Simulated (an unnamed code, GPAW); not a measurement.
# Cost against accuracy in the optics of TiSeS (model structure), part 2 of 2

Aim: to see which settings the spectrum of TiSeS (model structure) depends on, and what each costs. The cell was made here by substitution or stacking, whether or not such a phase is known. The cell is first relaxed with the unnamed code.

GPAW 26.7.0; DFT, revPBE, plane-wave PAW (GPAW data sets), scalar-relativistic, RPA, optical limit.

So far. Step 3 (Ground state): There are states at the Fermi level within the smearing, so the occupations stay smeared and the carriers get a Drude term. Step 6 (Carrier damping, 0.01 eV): The strongest peak stays at 4.37 eV.

### 7. Another setting tried

In this try the input is made faulty on purpose, to show what that does.

The input, df.py:

```python
from gpaw.response.df import DielectricFunction

df = DielectricFunction('full.gpw', frequencies={'type': 'nonlinear', 'domega0': 0.03, 'omega2': 8},
                        ecut=50,
                        eta=2.0,
                        nbands=48,
                        truncation='2D',
                        rate=0.1,
                        txt='df.txt')
for direction in ['x']:
    df.get_polarizability(xc='RPA', direction=direction, filename=f'df_{direction}.csv')
```

Command:

```console
OMP_NUM_THREADS=1 python df.py
```

Numbers of over 12 decimals in the logs are rounded to 6 here.

What it wrote:

```text
Using integrator: PointIntegrator
NonLinearFrequencyDescriptor(from 0.000 to 79.533 eV, 519 points)
Nonperiodic BCs:  [False False  True]
Using integrator: PointIntegrator
NonLinearFrequencyDescriptor(from 0.000 to 79.533 eV, 519 points)
Nonperiodic BCs:  [False False  True]
Using integrator: PointIntegrator

Calculating chi0 body with:
    Ground state adapter containing:
    Number of spins: 1
    Number of kpoints: 900
    Number of irreducible kpoints: 91
    Number of completely occupied states: 10
    Number of partially occupied states: 14

    Linear response parametrization:
    q_c: [0.0, 0.0, 0.0]
    Number of frequency points: 519
    Planewave cutoff: 50.0
    Number of bands: 48
    Number of planewaves: 153
    Broadening (eta): 2.0

Integrating chi0 body.

Symmetries of q_c:
    Direct symmetries (Uq -> q): 6
    Indirect symmetries (TUq -> q): 6
In total 12 allowed symmetries.

91 groups of equivalent kpoints. 89.888889% reduction.

Integral kind: spectral function

Calculating chi0 optical extensions with:
    Ground state adapter containing:
    Number of spins: 1
    Number of kpoints: 900
    Number of irreducible kpoints: 91
    Number of completely occupied states: 10
    Number of partially occupied states: 14

    Linear response parametrization:
    Number of frequency points: 519
    Planewave cutoff: 50.0
    Number of bands: 48
    Number of planewaves: 153
    Broadening (eta): 2.0
Integrating chi0 head and wings.

Symmetries of q_c:
    Direct symmetries (Uq -> q): 6
    Indirect symmetries (TUq -> q): 6
In total 12 allowed symmetries.

91 groups of equivalent kpoints. 89.888889% reduction.

Integral kind: spectral function wings

Calculating drude chi0 with:
    Number of frequency points:519
    Plasma frequency decay rate: 0.1 eV

    Ground state adapter containing:
    Number of spins: 1
    Number of kpoints: 900
    Number of irreducible kpoints: 91
    Number of completely occupied states: 10
    Number of partially occupied states: 14

Symmetries of q_c:
    Direct symmetries (Uq -> q): 6
    Indirect symmetries (TUq -> q): 6
In total 12 allowed symmetries.

91 groups of equivalent kpoints. 89.888889% reduction.

Integral kind: intraband
Plasma frequency:
[[1.15-0.j 0.  -0.j 0.  +0.j]
 [0.  -0.j 1.15-0.j 0.  +0.j]
 [0.  +0.j 0.  +0.j 0.  -0.j]]
```

The run finished. A setting was moved off its sound value on purpose, so it serves as a test and not as the result.

The fault put into the input: a broadening of electronvolts.

The base run's input doesn't have this fault.

The strongest peak, at 4.37 eV before, now lies at 10.2 eV. The lines are 2 eV wide here and 0.15 eV there, which moves peaks by itself.

The runs together. The absorbance of the free sheet by photon energy; read off at these points:

```
photon energy (eV)  sound run (%)  this run (%)
             0.500           2.22          1.22
             0.750           3.41          1.04
             1.000           5.11          1.27
             1.250           8.91          1.64
             1.382           10.3          1.86
             1.500           8.52          2.07
             1.750           5.88          2.51
             2.000           4.27          2.94
             2.250           4.18          3.35
             2.500           5.16          3.74
             2.750           5.33          4.12
             3.000           5.64          4.48
             3.250           6.97          4.83
             3.500           8.15          5.16
             3.750           10.6          5.47
             4.000           10.7          5.73
             4.250           11.1          5.95
             4.380           11.1          6.05
             4.500           11.0          6.12
             4.750           10.4          6.24
             5.000           8.69          6.30
             5.250           7.97          6.32
             5.500           7.88          6.30
             5.750           6.43          6.26
             6.000           5.48          6.21
             6.250           4.56          6.16
             6.500           4.03          6.11
             6.750           3.58          6.08
             7.000           3.70          6.08
             7.250           4.98          6.10
             7.500           6.35          6.14
             7.750           5.55          6.21
             8.000           5.44          6.29
             8.250           5.86          6.39
             8.500           6.77          6.50
             8.750           8.31          6.61
             9.000           8.92          6.71
             9.250           8.99          6.81
             9.500           8.71          6.89
             9.750           8.82          6.94
            10.000           9.86          6.98
            10.096           10.1          6.98
            10.250           9.61          6.99
            10.500           9.12          6.97
            10.750           8.48          6.94
            11.000           7.43          6.88
            11.250           6.93          6.81
            11.500           6.66          6.74
            11.750           6.49          6.66
            12.000           6.55          6.57
            12.250           7.09          6.49
            12.342           7.24          6.46
            12.500           6.92          6.40
            12.750           6.34          6.31
            13.000           6.00          6.22
            13.250           5.96          6.13
            13.500           6.03          6.04
            13.750           6.31          5.95
            14.000           6.35          5.85
            14.250           5.89          5.75
            14.500           5.61          5.65
            14.750           5.53          5.54
```

### 8. Fewer bands

Against step 5, at the same geometry, the band count changes.

How many empty bands does the window need?

Changes to df.py since step 7:

```diff
@@ -4,4 +4,4 @@
                         ecut=50,
-                        eta=2.0,
-                        nbands=48,
+                        eta=0.15,
+                        nbands=24,
                         truncation='2D',
```

Command:

```console
OMP_NUM_THREADS=1 python df.py
```

What it wrote:

```text
Using integrator: PointIntegrator
NonLinearFrequencyDescriptor(from 0.000 to 68.379 eV, 503 points)
Nonperiodic BCs:  [False False  True]
Using integrator: PointIntegrator
NonLinearFrequencyDescriptor(from 0.000 to 68.379 eV, 503 points)
Nonperiodic BCs:  [False False  True]
Using integrator: PointIntegrator

Calculating chi0 body with:
    Ground state adapter containing:
    Number of spins: 1
    Number of kpoints: 900
    Number of irreducible kpoints: 91
    Number of completely occupied states: 10
    Number of partially occupied states: 14

[...]
Integral kind: spectral function wings

Calculating drude chi0 with:
    Number of frequency points:503
    Plasma frequency decay rate: 0.1 eV

    Ground state adapter containing:
    Number of spins: 1
    Number of kpoints: 900
    Number of irreducible kpoints: 91
    Number of completely occupied states: 10
    Number of partially occupied states: 14

Symmetries of q_c:
    Direct symmetries (Uq -> q): 6
    Indirect symmetries (TUq -> q): 6
In total 12 allowed symmetries.

91 groups of equivalent kpoints. 89.888889% reduction.

Integral kind: intraband
Plasma frequency:
[[1.15-0.j 0.  -0.j 0.  +0.j]
 [0.  -0.j 1.15-0.j 0.  +0.j]
 [0.  +0.j 0.  +0.j 0.  -0.j]]
```

Numbers from this step:

```
strongest absorbance peak : 4.405 eV
peak absorbance           : 11.20 %
```

The runs together. Absorbance of the free sheet against photon energy; read off at these points:

| photon energy (eV) | base run (%) | fewer bands (%) |
| --- | --- | --- |
| 0.500 | 2.22 | 2.22 |
| 0.750 | 3.41 | 3.41 |
| 1.000 | 5.11 | 5.10 |
| 1.250 | 8.91 | 8.91 |
| 1.382 | 10.3 | 10.3 |
| 1.500 | 8.52 | 8.59 |
| 1.750 | 5.88 | 5.95 |
| 2.000 | 4.27 | 4.32 |
| 2.250 | 4.18 | 4.21 |
| 2.500 | 5.16 | 5.17 |
| 2.750 | 5.33 | 5.34 |
| 3.000 | 5.64 | 5.65 |
| 3.250 | 6.97 | 7.01 |
| 3.500 | 8.15 | 8.19 |
| 3.750 | 10.6 | 10.6 |
| 4.000 | 10.7 | 10.8 |
| 4.250 | 11.1 | 11.2 |
| 4.380 | 11.1 | 11.2 |
| 4.425 | 11.1 | 11.2 |
| 4.500 | 11.0 | 11.1 |
| 4.750 | 10.4 | 10.6 |
| 5.000 | 8.69 | 8.89 |
| 5.250 | 7.97 | 8.09 |
| 5.500 | 7.88 | 7.93 |
| 5.750 | 6.43 | - |
| 6.000 | 5.48 | - |
| 6.250 | 4.56 | - |
| 6.500 | 4.03 | - |
| 6.750 | 3.58 | - |
| 7.000 | 3.70 | - |
| 7.250 | 4.98 | - |
| 7.500 | 6.35 | - |
| 7.750 | 5.55 | - |
| 8.000 | 5.44 | - |
| 8.250 | 5.86 | - |
| 8.500 | 6.77 | - |
| 8.750 | 8.31 | - |
| 9.000 | 8.92 | - |
| 9.250 | 8.99 | - |
| 9.500 | 8.71 | - |
| 9.750 | 8.82 | - |
| 10.000 | 9.86 | - |
| 10.096 | 10.1 | - |
| 10.250 | 9.61 | - |
| 10.500 | 9.12 | - |
| 10.750 | 8.48 | - |
| 11.000 | 7.43 | - |
| 11.250 | 6.93 | - |
| 11.500 | 6.66 | - |
| 11.750 | 6.49 | - |
| 12.000 | 6.55 | - |
| 12.250 | 7.09 | - |
| 12.342 | 7.24 | - |
| 12.500 | 6.92 | - |
| 12.750 | 6.34 | - |
| 13.000 | 6.00 | - |
| 13.250 | 5.96 | - |
| 13.500 | 6.03 | - |
| 13.750 | 6.31 | - |
| 14.000 | 6.35 | - |
| 14.250 | 5.89 | - |
| 14.500 | 5.61 | - |
| 14.750 | 5.53 | - |

The strongest peak goes from 4.37 to 4.40 eV.

### 9. Tetrahedron sum

Tetrahedron integration interpolates energies linearly between mesh points.

Changes to df.py since step 8:

```diff
@@ -5,4 +5,5 @@
                         eta=0.15,
-                        nbands=24,
+                        nbands=48,
                         truncation='2D',
+                        integrationmode='tetrahedron integration',
                         rate=0.1,
```

Command:

```console
OMP_NUM_THREADS=1 python df.py
```

What it wrote:

```text
Using integrator: TetrahedronIntegrator
NonLinearFrequencyDescriptor(from 0.000 to 79.533 eV, 519 points)
Nonperiodic BCs:  [False False  True]
Using integrator: TetrahedronIntegrator
NonLinearFrequencyDescriptor(from 0.000 to 79.533 eV, 519 points)
Nonperiodic BCs:  [False False  True]
Using integrator: TetrahedronIntegrator

Calculating chi0 body with:
    Ground state adapter containing:
    Number of spins: 1
    Number of kpoints: 900
    Number of irreducible kpoints: 91
    Number of completely occupied states: 10
    Number of partially occupied states: 14

[...]
In total 12 allowed symmetries.

91 groups of equivalent kpoints. 89.888889% reduction.

Calculating drude chi0 with:
    Number of frequency points:519
    Plasma frequency decay rate: 0.1 eV

    Ground state adapter containing:
    Number of spins: 1
    Number of kpoints: 900
    Number of irreducible kpoints: 91
    Number of completely occupied states: 10
    Number of partially occupied states: 14

Symmetries of q_c:
    Direct symmetries (Uq -> q): 6
    Indirect symmetries (TUq -> q): 6
In total 12 allowed symmetries.

91 groups of equivalent kpoints. 89.888889% reduction.

Plasma frequency:
[[0.89-0.j 0.  +0.j 0.  +0.j]
 [0.  +0.j 0.89+0.j 0.  +0.j]
 [0.  +0.j 0.  -0.j 0.  +0.j]]
```

Numbers from this step:

```
strongest absorbance peak : 4.329 eV
peak absorbance           : 11.19 %
```

The tetrahedron sum gives smoother curves; where it departs from the point sum, at least one of the two isn't converged on this mesh.

The runs together. Absorbance of the free sheet against photon energy; read off at these points:

| photon energy (eV) | base run (%) | tetrahedron sum (%) |
| --- | --- | --- |
| 0.500 | 2.22 | 1.86 |
| 0.750 | 3.41 | 3.27 |
| 1.000 | 5.11 | 4.97 |
| 1.250 | 8.91 | 8.72 |
| 1.382 | 10.3 | 10.3 |
| 1.500 | 8.52 | 9.03 |
| 1.750 | 5.88 | 5.91 |
| 2.000 | 4.27 | 4.44 |
| 2.250 | 4.18 | 4.25 |
| 2.500 | 5.16 | 5.05 |
| 2.750 | 5.33 | 5.39 |
| 3.000 | 5.64 | 5.69 |
| 3.250 | 6.97 | 7.03 |
| 3.500 | 8.15 | 8.03 |
| 3.750 | 10.6 | 10.3 |
| 4.000 | 10.7 | 10.5 |
| 4.250 | 11.1 | 11.1 |
| 4.334 | 11.1 | 11.2 |
| 4.380 | 11.1 | 11.2 |
| 4.500 | 11.0 | 11.1 |
| 4.750 | 10.4 | 10.5 |
| 5.000 | 8.69 | 8.68 |
| 5.250 | 7.97 | 7.91 |
| 5.500 | 7.88 | 7.84 |
| 5.750 | 6.43 | 6.41 |
| 6.000 | 5.48 | 5.57 |
| 6.250 | 4.56 | 4.67 |
| 6.500 | 4.03 | 4.10 |
| 6.750 | 3.58 | 3.56 |
| 7.000 | 3.70 | 3.67 |
| 7.250 | 4.98 | 4.85 |
| 7.500 | 6.35 | 6.13 |
| 7.750 | 5.55 | 5.40 |
| 8.000 | 5.44 | 5.40 |
| 8.250 | 5.86 | 5.69 |
| 8.500 | 6.77 | 6.66 |
| 8.750 | 8.31 | 8.35 |
| 9.000 | 8.92 | 8.90 |
| 9.250 | 8.99 | 8.93 |
| 9.500 | 8.71 | 8.71 |
| 9.750 | 8.82 | 8.72 |
| 10.000 | 9.86 | 9.76 |
| 10.096 | 10.1 | 9.95 |
| 10.250 | 9.61 | 9.65 |
| 10.500 | 9.12 | 9.12 |
| 10.750 | 8.48 | 8.42 |
| 11.000 | 7.43 | 7.37 |
| 11.250 | 6.93 | 6.92 |
| 11.500 | 6.66 | 6.56 |
| 11.750 | 6.49 | 6.42 |
| 12.000 | 6.55 | 6.51 |
| 12.250 | 7.09 | 7.12 |
| 12.342 | 7.24 | 7.25 |
| 12.500 | 6.92 | 6.97 |
| 12.750 | 6.34 | 6.40 |
| 13.000 | 6.00 | 6.21 |
| 13.250 | 5.96 | 5.88 |
| 13.500 | 6.03 | 5.92 |
| 13.750 | 6.31 | 6.22 |
| 14.000 | 6.35 | 6.30 |
| 14.250 | 5.89 | 5.82 |
| 14.500 | 5.61 | 5.68 |
| 14.750 | 5.53 | 5.48 |

The strongest peak goes from 4.37 to 4.33 eV.

### 10. Coarser mesh, 12×12×1

A change of the response mesh tests the sum over the zone.

This step: DFT, revPBE, plane-wave PAW (GPAW data sets), scalar-relativistic, bands at fixed density (GPAW 26.7.0).

The input, nscf.py:

```python
from ase.dft.bandgap import bandgap
from gpaw import GPAW, FermiDirac

calc = GPAW('gs.gpw').fixed_density(kpts={'size': (12, 12, 1), 'gamma': True}, nbands=54, convergence={'bands': 48},
                                    occupations=FermiDirac(0.05), txt='nscf.txt')
print('gap (eV)', bandgap(calc, output=None)[0])
print('direct gap (eV)', bandgap(calc, direct=True, output=None)[0])
print('top band over the Fermi level (eV)', min(calc.get_eigenvalues(kpt=k)[47] for k in range(len(calc.get_ibz_k_points()))) - calc.get_fermi_level())
calc.write('full.gpw', mode='all')
```

Command:

```console
OMP_NUM_THREADS=1 python nscf.py
```

What it wrote:

```text
Diagonalizing LCAO Hamiltonian
Converting LCAO to pw mode
convergence criteria:
- Maximum integral of absolute [eigenst]ate change: 4e-08 eV^2 / valence electron
maximum number of iterations: 150

SCF iterations
|iter     |      energy | eigst |  dens |
|iter:   1||             | +3.49 |       |
|iter:   2||             | +2.09 |       |
|iter:   3||             | +1.17 |       |
[...]
|iter:  18||             | -7.02 |       |
|iter:  19||             | -7.34 |       |
|iter:  20||             | -7.68c|       |
SCF steps: 20
  __  _  _
 | _ |_)|_||  |
 |__||  | ||/\| - 26.7.0

Versions:
  Python: 3.12.14
  ASE:    3.29.0
  Numpy:  2.5.5
  Scipy:  1.18.1
  Libxc:  7.0.0

Input parameters:
  mode=PW(ecut=500.0),
  convergence={'bands': 48},
  gpts=array([ 20,  20, 100]),
  kpts=MonkhorstPack(size=(12, 12, 1), gamma=True),
  maxiter=150,
  nbands=54,
  occupations=Occupations(name='fermi-dirac', width=0.05, fixmagmom=False),
  parallel={},
  xc=XC(name='revPBE')

--- standard output ---
gap (eV) 0.0
direct gap (eV) 0.0
top band over the Fermi level (eV) 17.259917
```

### 11. Dielectric function on the coarser mesh, 12×12×1

The spectrum is a sum over the zone, so the mesh is the first thing to converge.

This step: DFT, revPBE, plane-wave PAW (GPAW data sets), scalar-relativistic, RPA, optical limit (GPAW 26.7.0).

Changes to df.py since step 9:

```diff
@@ -7,3 +7,2 @@
                         truncation='2D',
-                        integrationmode='tetrahedron integration',
                         rate=0.1,
```

Command:

```console
OMP_NUM_THREADS=1 python df.py
```

What it wrote:

```text
Using integrator: PointIntegrator
NonLinearFrequencyDescriptor(from 0.000 to 79.533 eV, 519 points)
Nonperiodic BCs:  [False False  True]
Using integrator: PointIntegrator
NonLinearFrequencyDescriptor(from 0.000 to 79.533 eV, 519 points)
Nonperiodic BCs:  [False False  True]
Using integrator: PointIntegrator

Calculating chi0 body with:
    Ground state adapter containing:
    Number of spins: 1
    Number of kpoints: 144
    Number of irreducible kpoints: 19
    Number of completely occupied states: 10
    Number of partially occupied states: 14

[...]
Integral kind: spectral function wings

Calculating drude chi0 with:
    Number of frequency points:519
    Plasma frequency decay rate: 0.1 eV

    Ground state adapter containing:
    Number of spins: 1
    Number of kpoints: 144
    Number of irreducible kpoints: 19
    Number of completely occupied states: 10
    Number of partially occupied states: 14

Symmetries of q_c:
    Direct symmetries (Uq -> q): 6
    Indirect symmetries (TUq -> q): 6
In total 12 allowed symmetries.

19 groups of equivalent kpoints. 86.805556% reduction.

Integral kind: intraband
Plasma frequency:
[[0.39+0.j 0.  +0.j 0.  +0.j]
 [0.  +0.j 0.39+0.j 0.  +0.j]
 [0.  +0.j 0.  +0.j 0.  -0.j]]
```

The sum runs over mesh points 0.17 Å⁻¹ apart with no interpolation, so peaks are partly noise of the mesh, and the Drude plasma energy, a sum over the Fermi surface, isn't converged.

The absorbance of the free sheet has structure finer than the step of the table below, so its rows give means over 0.5 eV, whole bins alone (the curve runs from 0.305 to 15.0 eV). Peaks (eV: height): base run 1.38: 10.3, 4.38: 11.1, 10.10: 10.1; dielectric function on the coarser mesh, 12×12×1 1.28: 10.8, 4.11: 11.4, 9.28: 9.69.

The runs together. The absorbance of the free sheet by photon energy; means over each step:

```csv
photon energy (eV),base run (%),"dielectric function on the coarser mesh, 12×12×1 (%)"
1.0,5.49,6.06
1.5,8.33,7.16
2.0,4.50,5.03
2.5,4.96,4.72
3.0,5.81,5.96
3.5,8.44,8.37
4.0,10.9,10.9
4.5,10.9,10.8
5.0,8.87,8.88
5.5,7.65,7.61
6.0,5.46,5.46
6.5,4.04,4.02
7.0,3.91,3.96
7.5,5.87,5.79
8.0,5.52,5.61
8.5,6.90,6.97
9.0,8.83,8.56
9.5,8.78,9.09
10.0,9.57,9.36
10.5,9.15,9.26
11.0,7.51,7.34
11.5,6.67,6.87
12.0,6.63,6.61
12.5,6.86,6.73
13.0,6.06,6.09
13.5,6.08,6.07
14.0,6.26,6.25
14.5,5.63,5.73
```

### 12. Outcome

```yaml
strongest_absorbance_peak: 4.37 eV
peak_absorbance: 11.1 %
```

In words: In the base run the highest peak of the absorbance, the carriers’ rise at the lowest energies apart, is 11.1 % of normally incident light, at 4.37 eV (E ∥ x, up to 15 eV). The carriers' damping of 0.1 eV is typed, not computed; it shapes the response at the lowest energies. The run has no spin polarisation; magnetic order or correlation, untested here, could change the spectrum. The sum runs over mesh points, so small or evenly spaced maxima can still be ripples of the mesh. GPAW gives the polarisability directly, with the Coulomb interaction cut off across the sheet. In this version of GPAW the matrix elements of the optical limit are incomplete, which can lower ε − 1 by up to a tenth where first-row anions or d states rule, and shift it by more in d metals. GPAW's carrier term has the form −ωp²/(ω + i·rate)², which damps like twice the rate and fails at low energy, so the curves leave the lowest energies out.

[Machine, clock and banner lines and Python warnings are left out of the logs.]

[Logs are printed without paths, hosts, clocks, repeated set-up lines and the standing remarks that a program may print on its own settings, such as how far it seeks lower states.]

[Hosts, paths, dates, database ids (printed as entryN), source tags and the programs' standing remarks are cut or masked in the printed files.]
